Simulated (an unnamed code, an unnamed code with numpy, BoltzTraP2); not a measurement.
# MgO (Periclase): electron mobility, acoustic against temperature, fitted and tested on a withheld row

The database entry behind the starting cell differs from later determinations by our own check (about 0.1 % long), so it need not match the best structure at ambient conditions.

System: MgO (Periclase), 1 Mg and 1 O in the cell, space group Fm-3m. Cell as run: a = 2.982, b = 2.982, c = 2.982 Å, angles 60.0, 60.0, 60.0°, 2 atoms. From the study “MgO (Periclase): polar coupling, polarons and model mobilities”.

Method: DFT PBEsol, scalar-relativistic, plane waves, PAW (unnamed code). Settings shared by all rows: cutoff 420 eV. The relaxation-time mobilities include in-scattering, computed again from the inputs after a first pass without it. The continuum model cannot tell whether a carrier traps itself on a few atoms, as holes do in many halides and oxides. Two models stand side by side: the polaron model dresses the carrier and counts polar modes alone, while the relaxation-time model keeps the bare mass and adds acoustic and impurity scattering, so their mobilities need not agree. Hellwarth's formula also reads low where kT is well under the phonon energy, by about 3kT/2ħω. These are closed-form models on parabolic, isotropic bands, good for trends.

Models at n = N_ionised = 1e16 cm^-3; no intervalley or optical deformation scattering.

Computed values, one withheld:

```csv
temperature (K),"electron mobility, acoustic (cm²/Vs)"
100,41200
150,22400
200,14600
300,7930
400,5150
500,3690
700,?
```

Q: What electron mobility, acoustic should the row at temperature = 700 K hold? Fit a suitable law to the other rows.

**Law.** Phonon-limited mobilities often follow a power of the temperature over a limited range, a straight line of ln μ against ln T. Only rows from 200 K up are used. In symbols, ln μ = c0 + c1 ln T, with electron mobility, acoustic in cm²/Vs.

**Fit.** Least squares on 4 rows: the means are 5.80205 for ln T and 8.83185 for ln μ; the sums about the means are Sxx = 0.469506 and Sxy = -0.704856. So c1 = Sxy/Sxx = -1.5013 and c0 = 8.83185 − c1 × 5.80205 = 17.542.

| temperature (K) | ln T | ln μ | computed | fit | computed − fit |
| --- | --- | --- | --- | --- | --- |
| 200 | 5.2983 | 9.5888 | 14600 | 14583.7 | 16.3 |
| 300 | 5.7038 | 8.9784 | 7930 | 7933.8 | -3.8 |
| 400 | 5.9915 | 8.5468 | 5150 | 5151.1 | -1.1 |
| 500 | 6.2146 | 8.2134 | 3690 | 3685.0 | 5.0 |

The exponent is c1 = -1.5, so μ goes as T^-1.5 over this range. This recovers the T^(−3/2) law that the deformation-potential formula has built in.

**Prediction.** At temperature = 700 K, ln T = 6.5511, the fit gives ln μ = 7.7068, so the law predicts 2223.5 cm²/Vs. The computed value is 2230 cm²/Vs, 6.5 above the prediction. The row lies beyond the fitted rows, so this is an extrapolation.

Measured cost of this study's runs, whether or not they are used above (PBEsol, MgO, 2 atoms), all on 4 threads of Arm Neoverse V2, shared host:

| program | run | k-mesh | cutoff | dense mesh | runs | wall time |
| --- | --- | --- | --- | --- | --- | --- |
| unnamed code | SCF | 8×8×8 | 420 eV | – | 3 | 0.29 to 2.1 s each |
| unnamed code | SCF | 10×10×10 | 420 eV | – | 1 | 0.42 s |
| unnamed code | SCF, dense-mesh levels and bands, from a saved state | 10×10×10 | 420 eV | 24×24×24 | 1 | 1.4 s |
| unnamed code | SCF and states at listed k-points, from a saved state | 10×10×10 | 420 eV | – | 1 | 0.66 s |
| BoltzTraP2 | BoltzTraP2 interpolation and integration | – | – | 24×24×24 | 1 | 6.8 s |
| unnamed code | SCF and states at listed k-points | 8×8×8 | 420 eV | – | 6 | 0.4 to 0.6 s each |
| unnamed code | DFPT phonons | 10×10×10 | 420 eV | – | 1 | 2.8 s |

[Launcher and loader lines and one remark on files are left out of these logs.]

[Logs are printed without paths, hosts, clocks, repeated set-up lines and the standing remarks that a program may print on its own settings, such as how far it seeks lower states.]

[Hosts, paths, dates, database ids (printed as entryN), source tags and the programs' standing remarks are cut or masked in the printed files.]
